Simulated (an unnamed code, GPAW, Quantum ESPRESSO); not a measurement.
# Sr2MgAl3: valence-band photoemission, part 7 of 8

Wanted: projected DOS of Sr2MgAl3, weighted into photoemission and X-ray emission spectra, at several levels of theory.

unnamed code, Quantum ESPRESSO 7.5 and GPAW 26.7.0; DFT, LDA, plane-wave PAW, default files, scalar-relativistic (the session's first sound run).

So far. Step 4 (The same cell in Quantum ESPRESSO): The run ends at a pressure of -6.62 GPa, with forces up to 0.16 eV/Å. Step 7 (Quantum ESPRESSO: bands): Of the bands kept, 5 cross the Fermi level on this path.

## 8. The same cell in GPAW

This step: DFT, LDA, PAW datasets of GPAW, plane waves, scalar-relativistic (GPAW 26.7.0).

GPAW, with its own PAW datasets and plane waves, is a further check on the main run's cell.

Contents of run.py:

```python
import json
import numpy as np
from ase import Atoms
from ase.parallel import paropen
from gpaw import GPAW, PW, FermiDirac, Mixer, MixerDif, setup_paths

atoms = Atoms(['Sr', 'Sr', 'Sr', 'Sr', 'Al', 'Al', 'Al', 'Al', 'Al', 'Al', 'Mg', 'Mg'],
              cell=[[6.3699, 0.0, 0.0], [-3.18495, 5.516495, 0.0], [0.0, 0.0, 10.14]],
              scaled_positions=[[0.666667, 0.333333, 0.94038], [0.333333, 0.666667, 0.44038], [0.666667, 0.333333, 0.55962], [0.333333, 0.666667, 0.05962], [0.6672, 0.8336, 0.75], [0.8336, 0.1664, 0.25], [0.1664, 0.3328, 0.75], [0.3328, 0.1664, 0.25], [0.1664, 0.8336, 0.75], [0.8336, 0.6672, 0.25], [0.0, 0.0, 0.5], [0.0, 0.0, 0.0]],
              pbc=(True, True, True))
params = dict(mode=PW(420),
              xc='LDA',
              kpts={'size': (6, 6, 4), 'gamma': True},
              occupations=FermiDirac(0.05),
              nbands=-28,
              maxiter=200,
              txt='gs.txt')
atoms.calc = calc = GPAW(**params)
atoms.get_potential_energy()
ef = calc.get_fermi_level()
nk, ns = len(calc.get_ibz_k_points()), calc.get_number_of_spins()
out = dict(free=atoms.get_potential_energy(force_consistent=True), ef=ef, nel=calc.get_number_of_electrons(), cell=atoms.cell[:], frac=atoms.get_scaled_positions(wrap=False),
           eig=[[calc.get_eigenvalues(k, s) for k in range(nk)] for s in range(ns)], forces=atoms.get_forces(apply_constraint=False))
dense = calc.fixed_density(kpts={'size': (12, 12, 6), 'gamma': True}, txt='dos.txt')
out['eig_dense'] = [[dense.get_eigenvalues(k, s) for k in range(len(dense.get_ibz_k_points()))] for s in range(ns)]
dos = dense.dos(shift_fermi_level=False)
e = ef + np.arange(-30, 12, 0.05)
out['e'], out['dos'] = e - ef, dos.raw_dos(e, width=0.1)
kpts = [[0.0, 0.0, 0.0], [0.05, 0.0, 0.0], [0.1, 0.0, 0.0], [0.15, 0.0, 0.0], ..., [0.333333, 0.333333, 0.0]]  # list cut here
bands = calc.fixed_density(kpts=kpts, symmetry='off', txt='bands.txt', convergence={'bands': -7})
out['band_e'] = [[bands.get_eigenvalues(k, s) for k in range(len(kpts))] for s in range(ns)]
with paropen('out.json', 'w') as f:
    json.dump(out, f, default=lambda a: a.tolist())
```

On the command line:

```console
> OMP_NUM_THREADS=1 mpirun -n 4 gpaw python run.py > run.log
```

Numbers of over 12 decimals in the logs are rounded to 6 here.

Output:

```text
__  _  _
 | _ |_)|_||  |
 |__||  | ||/\| - 26.7.0

units:  Angstrom and eV
cores:  4
OpenMP: True

Versions:

Paths:

Git-hashes:

OMP_NUM_THREADS: 1

Environment variables:
  GPAW_CPUPY:          False
  GPAW_DEBUG:          False
  GPAW_MPI_BACKEND:    cgpaw
  GPAW_MPI_OPTIONS:    None
  GPAW_NO_C_EXTENSION: False
  GPAW_NO_GPU_MPI:     False
  GPAW_TRACE:          False
  GPAW_USE_GPUS:       False

Input parameters:
  mode=PW(ecut=420.0),
  kpts=MonkhorstPack(size=(6, 6, 4), gamma=True),
  maxiter=200,
  nbands=-28,
  occupations=Occupations(name='fermi-dirac', width=0.05, fixmagmom=False),
  xc=XC(name='LDA')

Diagonalizing LCAO Hamiltonian
Converting LCAO to pw mode

                    Sr
          Al     Al

            Al

                    Sr
             Sr
           Mg
                     Al

             SrAl      Al

           Mg

Atoms  # Å, Bohr magnetons
|    | symbol |         x |        y |        z |    initial magnetic moments |
|----|--------|-----------|----------|----------|-----------------------------|
|  0 |     Sr |  3.184953 | 1.838830 | 9.535453 | ( 0.0000,  0.0000,  0.0000) |
|  1 |     Sr | -0.000003 | 3.677665 | 4.465453 | ( 0.0000,  0.0000,  0.0000) |
|  2 |     Sr |  3.184953 | 1.838830 | 5.674547 | ( 0.0000,  0.0000,  0.0000) |
|  3 |     Sr | -0.000003 | 3.677665 | 0.604547 | ( 0.0000,  0.0000,  0.0000) |
|  4 |     Al |  1.595023 | 4.598550 | 7.605000 | ( 0.0000,  0.0000,  0.0000) |
|  5 |     Al |  4.779973 | 0.917945 | 2.535000 | ( 0.0000,  0.0000,  0.0000) |
|  6 |     Al | -0.000000 | 1.835890 | 7.605000 | ( 0.0000,  0.0000,  0.0000) |
|  7 |     Al |  1.589927 | 0.917945 | 2.535000 | ( 0.0000,  0.0000,  0.0000) |
|  8 |     Al | -1.595023 | 4.598550 | 7.605000 | ( 0.0000,  0.0000,  0.0000) |
|  9 |     Al |  3.184950 | 3.680605 | 2.535000 | ( 0.0000,  0.0000,  0.0000) |
| 10 |     Mg |  0.000000 | 0.000000 | 5.070000 | ( 0.0000,  0.0000,  0.0000) |
| 11 |     Mg |  0.000000 | 0.000000 | 0.000000 | ( 0.0000,  0.0000,  0.0000) |

Unit cell  # Å
| periodic |         x |        y |         z |   lengths |     angles |
|----------|-----------|----------|-----------|-----------|------------|
|      yes |  6.369900 | 0.000000 |  0.000000 |  6.369900 |  90.000000 |
|      yes | -3.184950 | 5.516495 |  0.000000 |  6.369900 |  90.000000 |
|      yes |  0.000000 | 0.000000 | 10.140000 | 10.140000 | 120.000001 |

Number of symmetries: 2
Symmetry operations  # r_c * U_cc + t_c -> r_c
|   | kind |            matrix            |
|---|------|------------------------------|
| 0 |  E   |  1, 0, 0,  0, 1, 0,  0, 0, 1 |
| 1 |  i   | -1, 0, 0,  0,-1, 0,  0, 0,-1 |

BZ-sampling:
  Number of BZ points: 144
  Number of IBZ points: 76

  Monkhorst-Pack size: [6, 6, 4]
  Monkhorst-Pack shift: [0.083333, 0.083333, 0.125]

K-points  # in reciprocal-cell coordinates
|     |                                coordinates |     weight |
|-----|--------------------------------------------|------------|
|   0 | (  0.00000000,   0.00000000,   0.00000000) | 0.00694444 |
|   1 | (  0.00000000,   0.00000000,   0.25000000) | 0.01388889 |
|   2 | (  0.00000000,   0.00000000,   0.50000000) | 0.00694444 |
|   3 | (  0.00000000,   0.16666667,  -0.25000000) | 0.01388889 |
|   4 | (  0.00000000,   0.16666667,   0.00000000) | 0.01388889 |
|   5 | (  0.00000000,   0.16666667,   0.25000000) | 0.01388889 |
|   6 | (  0.00000000,   0.16666667,   0.50000000) | 0.01388889 |
|   7 | (  0.00000000,   0.33333333,  -0.25000000) | 0.01388889 |
|   8 | (  0.00000000,   0.33333333,   0.00000000) | 0.01388889 |
|   9 | (  0.00000000,   0.33333333,   0.25000000) | 0.01388889 |
| ... |                                            |            |
|  75 | (  0.50000000,   0.50000000,   0.50000000) | 0.00694444 |

Plane wave coefficients: 7054
Cutoff: 420.0 eV

Spin-components: 1 (collinear spins)
Bands:           67
Projectors:      60
Spin-degeneracy: 2
Datatype:        complex128

  Storage: CPU
  Wave functions: 566_800_704 bytes (141_700_176 per core)
  Projectors: 304_549_632 bytes (76_137_408 per core)

Parallelization:
  kpt:    4
  domain: 1
  band:   1

Density:
  Valence electrons: 78.0
  Components: 1
  Grid points: [32 32 48]
  Charge: 0.0  # |e|

Potential:
  Grid points: [32 32 48]

species:
  Sr:
    name:    Strontium
    Z:       38.0
    valence: 10
    core:    28
    charge:  0.0  # [|e|]
    file:    Sr.LDA.gz
    compensation charges:
      type: gauss
      rc: 0.40  # [Å]
      lmax: 2
    cutoffs:
      filter: 2.39  # [Å]
      core: 1.85  # [Å]
    projectors
    | kind |    occ | energy [eV] | rcut [Å] |
    |------|--------|-------------|----------|
    |   4s |  2.000 |     -40.901 |    1.291 |
    |   5s |  2.000 |      -3.641 |    1.291 |
    |   4p |  6.000 |     -22.864 |    1.291 |
    |    p |        |       4.348 |    1.291 |
    |    d |        |       0.000 |    1.254 |

    Using partial waves for Sr as LCAO basis

  Al:
    name:    Aluminium
    Z:       13.0
    valence: 3
    core:    10
    charge:  0.0  # [|e|]
    file:    Al.LDA.gz
    compensation charges:
      type: gauss
      rc: 0.34  # [Å]
      lmax: 2
    cutoffs:
      filter: 1.91  # [Å]
      core: 2.36  # [Å]
    projectors
    | kind |    occ | energy [eV] | rcut [Å] |
    |------|--------|-------------|----------|
    |   3s |  2.000 |      -7.830 |    1.085 |
    |   3p |  1.000 |      -2.783 |    1.085 |
    |    s |        |      19.382 |    1.085 |
    |    p |        |      24.428 |    1.085 |
    |    d |        |       0.000 |    1.085 |

    Using partial waves for Al as LCAO basis

  Mg:
    name:    Magnesium
    Z:       12.0
    valence: 10
    core:    2
    charge:  0.0  # [|e|]
    file:    Mg.LDA.gz
    compensation charges:
      type: gauss
      rc: 0.33  # [Å]
      lmax: 2
    cutoffs:
      filter: 1.86  # [Å]
      core: 0.54  # [Å]
    projectors
    | kind |    occ | energy [eV] | rcut [Å] |
    |------|--------|-------------|----------|
    |   2s |  2.000 |     -79.291 |    1.090 |
    |   3s |  2.000 |      -4.782 |    1.090 |
    |   2p |  6.000 |     -46.725 |    1.085 |
    |   3p |  0.000 |      -1.374 |    1.085 |
    |    d |        |       0.000 |    1.037 |

    Using partial waves for Mg as LCAO basis

Reference energy: -395911.928132  # eV

eigensolver:
  PPCG
  Converge bands: occupied
  niter=2

density mixing:
  MSR1-Mixer
  Pratt-step length: 0.05
  Maximum mixing coefficient: 0.75
  Old densities: 10
  SVD Regularization: 0.005
  Good broyden scale: 1.0
  Trust region scale: 1.0
  Backstep threshold: 4.0
  History deletion threshold: 6.0
  Fourier metric: weight=20.0, sigma=0.015

occupation numbers:
  Fermi-Dirac:
    width: 0.0500  # eV

poisson solver:
  ecut: 3360.0  # eV

xc functional:
  name: None

convergence criteria:
- Maximum [total energy] change in last 3 cyles: 0.0005 eV / valence electron
- Maximum integral of absolute [dens]ity change: 0.0001 electrons / valence electron
- Maximum integral of absolute [eigenst]ate change: 4e-08 eV^2 / valence electron
maximum number of iterations: 200

SCF iterations
|iter     |      energy | eigst |  dens |
|---------|-------------|-------|-------|
|iter:   1|  -37.757382 | +0.13 |       |
|iter:   2|  -37.883961 | -1.07 | -1.21 |
|iter:   3|  -37.535855 | -2.11 | -1.27 |
|iter:   4|  -37.440766 | -2.46 | -1.56 |
|iter:   5|  -37.439083 | -3.42 | -2.15 |
|iter:   6|  -37.443577c| -3.91 | -2.50 |
|iter:   7|  -37.436505c| -4.37 | -2.41 |
|iter:   8|  -37.436485c| -5.83 | -3.29 |
|iter:   9|  -37.436488c| -7.12 | -3.86 |
|iter:  10|  -37.436489c| -7.83c| -4.45c|

Converged in 10 steps
Energy contributions relative to reference atoms: (reference = -395911.928132)

Energy contributions:
  Kinetic:         -24.039524
  Coulomb:          33.234087
  Zero:             -0.906863
  External:          0.000000
  Xc:              -45.684763
  Entropy:          -0.078852
  Spinorbit:         0.000000
  ----------------------------
  Free energy:     -37.475915
  Extrapolated:    -37.436489

dipole moment: (-9.236110, -15.997411, -14.702616)  # |e|*Ang

Fermi level: 4.049
Eigenvalues  # (at kpt = [0.000, 0.000, 0.000])
| band index |      eig [eV] | occ [0-2] |
|------------|---------------|-----------|
|          0 |       -71.280 |     2.000 |
|        ... |               |           |
|         33 |         2.758 |     2.000 |
|         34 |         2.758 |     2.000 |
|         35 |         2.775 |     2.000 |
|         36 |         3.040 |     2.000 |
|         37 |         3.040 |     2.000 |
|         38 |         3.368 |     2.000 |
|         39 |         3.368 |     2.000 |
|         40 |         3.677 |     1.999 |
|         41 |         4.717 |     0.000 |
|         42 |         4.717 |     0.000 |
|         43 |         4.809 |     0.000 |
|         44 |         5.382 |     0.000 |
|         45 |         5.631 |     0.000 |
|         46 |         6.665 |     0.000 |
|         47 |         6.665 |     0.000 |
|         48 |         6.732 |     0.000 |
|        ... |               |           |
|         66 |        10.434 |     0.000 |

No gap
No difference between direct/indirect transitions

Forces  # eV/Ang
|        x |        y |        z |
|----------|----------|----------|
|  0.00025 | -0.00008 | -0.15667 |  # Sr   0
| -0.00020 |  0.00018 | -0.15681 |  # Sr   1
|  0.00020 | -0.00018 |  0.15681 |  # Sr   2
| -0.00025 |  0.00008 |  0.15667 |  # Sr   3
| -0.11076 | -0.06379 | -0.00002 |  # Al   4
| -0.11077 |  0.06394 |  0.00000 |  # Al   5
| -0.00013 |  0.12781 |  0.00000 |  # Al   6
|  0.11076 |  0.06379 |  0.00002 |  # Al   7
|  0.11077 | -0.06394 | -0.00000 |  # Al   8
|  0.00013 | -0.12781 | -0.00000 |  # Al   9
|  0.00000 |  0.00000 |  0.00000 |  # Mg  10
|  0.00000 |  0.00000 |  0.00000 |  # Mg  11

  Init:      3.796  #
  Forces:    1.936  #

Max RSS: 1948.535  # MiB
```

Numbers from this step:

```
free energy            : -37.48 eV
Fermi energy           : 4.049 eV
DOS at the Fermi level : 8.785 states/eV/cell
```

Electronic bands along the path, in eV, zero at the Fermi level; # counts the bands kept:

| point | #13 | #14 | #15 | #16 | #17 | #18 | #19 | #20 |
| --- | --- | --- | --- | --- | --- | --- | --- | --- |
| Γ | -1.01 | -1.01 | -0.68 | -0.68 | -0.37 | 0.67 | 0.67 | 0.76 |
| halfway | -0.60 | -0.55 | -0.37 | -0.36 | 0.04 | 0.06 | 0.74 | 1.47 |
| M | -0.40 | 0.22 | 0.41 | 0.81 | 0.90 | 0.96 | 1.04 | 1.16 |
| halfway | -0.09 | -0.04 | 0.26 | 0.41 | 0.58 | 0.78 | 0.90 | 1.06 |
| K | -0.48 | -0.37 | 0.16 | 0.16 | 0.37 | 0.37 | 0.47 | 1.23 |
| halfway | -0.97 | -0.69 | -0.01 | 0.08 | 0.09 | 0.24 | 0.66 | 1.72 |
| Γ | -1.01 | -1.01 | -0.68 | -0.68 | -0.37 | 0.67 | 0.67 | 0.76 |
| halfway | -1.06 | -1.06 | -0.49 | -0.49 | 0.33 | 0.44 | 0.44 | 0.52 |
| A | -1.16 | -1.16 | -0.04 | -0.04 | -0.04 | -0.04 | 0.49 | 0.49 |
| halfway | -0.61 | -0.61 | -0.28 | -0.28 | 0.14 | 0.14 | 1.07 | 1.07 |
| L | -0.07 | -0.07 | 0.59 | 0.59 | 0.80 | 0.80 | 1.49 | 1.49 |
| halfway | -0.42 | -0.42 | 0.32 | 0.32 | 0.60 | 0.60 | 1.47 | 1.47 |
| H | -0.32 | -0.32 | -0.28 | -0.28 | 0.28 | 0.28 | 1.77 | 1.77 |
| halfway | -0.54 | -0.54 | -0.12 | -0.12 | 0.24 | 0.24 | 1.18 | 1.18 |
| A | -1.16 | -1.16 | -0.04 | -0.04 | -0.04 | -0.04 | 0.49 | 0.49 |
| jump to L | -0.07 | -0.07 | 0.59 | 0.59 | 0.80 | 0.80 | 1.49 | 1.49 |
| halfway | -0.31 | 0.27 | 0.39 | 0.74 | 0.85 | 0.95 | 1.32 | 1.34 |
| M | -0.40 | 0.22 | 0.41 | 0.81 | 0.90 | 0.96 | 1.04 | 1.16 |
| jump to H | -0.32 | -0.32 | -0.28 | -0.28 | 0.28 | 0.28 | 1.77 | 1.77 |
| halfway | -0.34 | -0.33 | -0.33 | -0.27 | 0.41 | 0.41 | 1.13 | 1.47 |
| K | -0.48 | -0.37 | 0.16 | 0.16 | 0.37 | 0.37 | 0.47 | 1.23 |

The DOS has structure finer than the step of the table below, so its rows give means over 1 eV, whole bins alone (the curve runs from -19.2 to 3.7 eV). Peaks (eV: height): -17.8: 73.1, 2.5: 12.7.

Table of DOS by E, zero at the Fermi level; means over each step:

| E (eV) | DOS (states/eV/cell) |
| --- | --- |
| -18 | 23.9 |
| -17 | 0.0694 |
| -16 | 0 |
| -15 | 0 |
| -14 | 0 |
| -13 | 0 |
| -12 | 0 |
| -11 | 0 |
| -10 | 0 |
| -9 | 0 |
| -8 | 0 |
| -7 | 0.880 |
| -6 | 3.12 |
| -5 | 2.72 |
| -4 | 2.86 |
| -3 | 4.52 |
| -2 | 4.50 |
| -1 | 7.51 |
| 0 | 7.60 |
| 1 | 6.73 |
| 2 | 10.7 |
| 3 | 10.1 |

## 9. GPAW with atomic orbitals

This step: DFT, LDA, PAW datasets of GPAW, numerical atomic orbitals (LCAO), scalar-relativistic (GPAW 26.7.0).

An atomic-orbital basis pays off in large cells; this run shows what it costs in accuracy.

Edit run.py of step 8 so:

```diff
@@ -10,3 +10,3 @@
               pbc=(True, True, True))
-params = dict(mode=PW(420),
+params = dict(mode='lcao',
               xc='LDA',
@@ -16,3 +16,5 @@
               maxiter=200,
-              txt='gs.txt')
+              txt='gs.txt',
+              basis='dzp',
+              h=0.2)
 atoms.calc = calc = GPAW(**params)
@@ -29,3 +31,3 @@
 kpts = [[0.0, 0.0, 0.0], [0.05, 0.0, 0.0], [0.1, 0.0, 0.0], [0.15, 0.0, 0.0], ..., [0.333333, 0.333333, 0.0]]  # list cut here
-bands = calc.fixed_density(kpts=kpts, symmetry='off', txt='bands.txt', convergence={'bands': -7})
+bands = calc.fixed_density(kpts=kpts, symmetry='off', txt='bands.txt')
 out['band_e'] = [[bands.get_eigenvalues(k, s) for k in range(len(kpts))] for s in range(ns)]
```

Output:

```text
__  _  _
 | _ |_)|_||  |
 |__||  | ||/\| - 26.7.0

units:  Angstrom and eV
cores:  4
OpenMP: True

Versions:

Paths:

Git-hashes:

OMP_NUM_THREADS: 1

Environment variables:
  GPAW_CPUPY:          False
  GPAW_DEBUG:          False
  GPAW_MPI_BACKEND:    cgpaw
  GPAW_MPI_OPTIONS:    None
  GPAW_NO_C_EXTENSION: False
  GPAW_NO_GPU_MPI:     False
  GPAW_TRACE:          False
  GPAW_USE_GPUS:       False

Input parameters:
  mode=LCAO(),
  basis={'default': 'dzp'},
  h=0.2,
  kpts=MonkhorstPack(size=(6, 6, 4), gamma=True),
  maxiter=200,
  nbands=-28,
  occupations=Occupations(name='fermi-dirac', width=0.05, fixmagmom=False),
  xc=XC(name='LDA')

                    Sr
          Al     Al

            Al

                    Sr
             Sr
           Mg
                     Al

             SrAl      Al

           Mg

Atoms  # Å, Bohr magnetons
|    | symbol |         x |        y |        z |    initial magnetic moments |
|----|--------|-----------|----------|----------|-----------------------------|
|  0 |     Sr |  3.184953 | 1.838830 | 9.535453 | ( 0.0000,  0.0000,  0.0000) |
|  1 |     Sr | -0.000003 | 3.677665 | 4.465453 | ( 0.0000,  0.0000,  0.0000) |
|  2 |     Sr |  3.184953 | 1.838830 | 5.674547 | ( 0.0000,  0.0000,  0.0000) |
[...]
|  4 |     Al |  1.595023 | 4.598550 | 7.605000 | ( 0.0000,  0.0000,  0.0000) |
|  5 |     Al |  4.779973 | 0.917945 | 2.535000 | ( 0.0000,  0.0000,  0.0000) |
|  6 |     Al | -0.000000 | 1.835890 | 7.605000 | ( 0.0000,  0.0000,  0.0000) |
[...]
| 10 |     Mg |  0.000000 | 0.000000 | 5.070000 | ( 0.0000,  0.0000,  0.0000) |
| 11 |     Mg |  0.000000 | 0.000000 | 0.000000 | ( 0.0000,  0.0000,  0.0000) |

Unit cell  # Å
| periodic |         x |        y |         z |   lengths |     angles |
|----------|-----------|----------|-----------|-----------|------------|
|      yes |  6.369900 | 0.000000 |  0.000000 |  6.369900 |  90.000000 |
|      yes | -3.184950 | 5.516495 |  0.000000 |  6.369900 |  90.000000 |
|      yes |  0.000000 | 0.000000 | 10.140000 | 10.140000 | 120.000001 |

Number of symmetries: 2
Symmetry operations  # r_c * U_cc + t_c -> r_c
|   | kind |            matrix            |
|---|------|------------------------------|
| 0 |  E   |  1, 0, 0,  0, 1, 0,  0, 0, 1 |
| 1 |  i   | -1, 0, 0,  0,-1, 0,  0, 0,-1 |

BZ-sampling:
  Number of BZ points: 144
  Number of IBZ points: 76

  Monkhorst-Pack size: [6, 6, 4]
  Monkhorst-Pack shift: [0.083333, 0.083333, 0.125]

K-points  # in reciprocal-cell coordinates
|     |                                coordinates |     weight |
|-----|--------------------------------------------|------------|
|   0 | (  0.00000000,   0.00000000,   0.00000000) | 0.00694444 |
[...]
LCAO basis set for Mg:
      Name: dzp
      File: Mg.dzp.basis.gz
      Number of radial functions: 9
      Number of spherical harmonics: 19
        l=0, rc=2.7969 Bohr: 2s-sz confined orbital
        l=0, rc=9.2344 Bohr: 3s-sz confined orbital
        l=1, rc=3.1406 Bohr: 2p-sz confined orbital
        l=1, rc=12.7188 Bohr: 3p-sz confined orbital
        l=0, rc=1.8125 Bohr: 2s-dz split-valence wave
        l=0, rc=5.5156 Bohr: 3s-dz split-valence wave
        l=1, rc=2.0938 Bohr: 2p-dz split-valence wave
        l=1, rc=7.7969 Bohr: 3p-dz split-valence wave
        l=1, rc=9.2344 Bohr: p-type Gaussian polarization
      Number of RI-basis functions 0

Reference energy: -395911.928132  # eV

eigensolver:
  <gpaw.new.lcao.eigensolver.LCAOEigensolver object at 0x4b631ccf5700>
density mixing:
  MSR1-Mixer
  Pratt-step length: 0.05
  Maximum mixing coefficient: 0.75
  Old densities: 10
  SVD Regularization: 0.005
  Good broyden scale: 1.0
  Trust region scale: 1.0
  Backstep threshold: 4.0
  History deletion threshold: 6.0
  Fourier metric: weight=20.0, sigma=0.015

occupation numbers:
  Fermi-Dirac:
    width: 0.0500  # eV

FastPoissonSolver using
    Stencil: 8*3+1=25 point O(h^6) finite-difference Laplacian
    FFT axes: [np.int64(0), np.int64(1), np.int64(2)]
    FST axes: []

xc functional:
  name: None
interpolation: tri-quintic # 5. degree polynomial

convergence criteria:
- Maximum [total energy] change in last 3 cyles: 0.0005 eV / valence electron
- Maximum integral of absolute [dens]ity change: 0.0001 electrons / valence electron
- Maximum integral of absolute [eigenst]ate change: 4e-08 eV^2 / valence electron
maximum number of iterations: 200

SCF iterations
|iter     |      energy | eigst |  dens |
|---------|-------------|-------|-------|
|iter:   1|  -36.646605 |      c|       |
|iter:   2|  -36.559261 |      c| -1.30 |
|iter:   3|  -36.227200 |      c| -1.32 |
|iter:   4|  -36.232366 |      c| -1.92 |
|iter:   5|  -36.233184c|      c| -2.46 |
|iter:   6|  -36.233163c|      c| -3.33 |
|iter:   7|  -36.233157c|      c| -3.94 |
|iter:   8|  -36.233156c|      c| -4.40c|

Converged in 8 steps
Energy contributions relative to reference atoms: (reference = -395911.928132)

Energy contributions:
  Kinetic:           9.349463
  Coulomb:           1.822571
  Zero:             -0.201179
  External:          0.000000
  Xc:              -47.165296
  Entropy:          -0.077431
  Spinorbit:         0.000000
  ----------------------------
  Free energy:     -36.271872
  Extrapolated:    -36.233156

dipole moment: (-9.209926, -15.952059, -14.660929)  # |e|*Ang

Fermi level: 4.083
Eigenvalues  # (at kpt = [0.000, 0.000, 0.000])
| band index |      eig [eV] | occ [0-2] |
|------------|---------------|-----------|
|          0 |       -71.122 |     2.000 |
|        ... |               |           |
|         33 |         2.774 |     2.000 |
|         34 |         2.774 |     2.000 |
[...]
|         48 |         6.814 |     0.000 |
|        ... |               |           |
|         66 |        10.182 |     0.000 |

No gap
No difference between direct/indirect transitions
```

The run was cut off at its time limit.

(Part 7 of 8 ends here.)

[Logs are printed without paths, hosts, clocks, repeated set-up lines and the standing remarks that a program may print on its own settings, such as how far it seeks lower states.]

[Hosts, paths, dates, database ids (printed as entryN), source tags and the programs' standing remarks are cut or masked in the printed files.]

[Maps of the electrostatic potential energy from the unnamed code leave out the sawtooth potential of an applied field or a dipole correction, so their vacuum need not be flat; work functions include it.]

[Peak lists hold at most the 14 tallest peaks of each spectrum; further lines can be left out.]
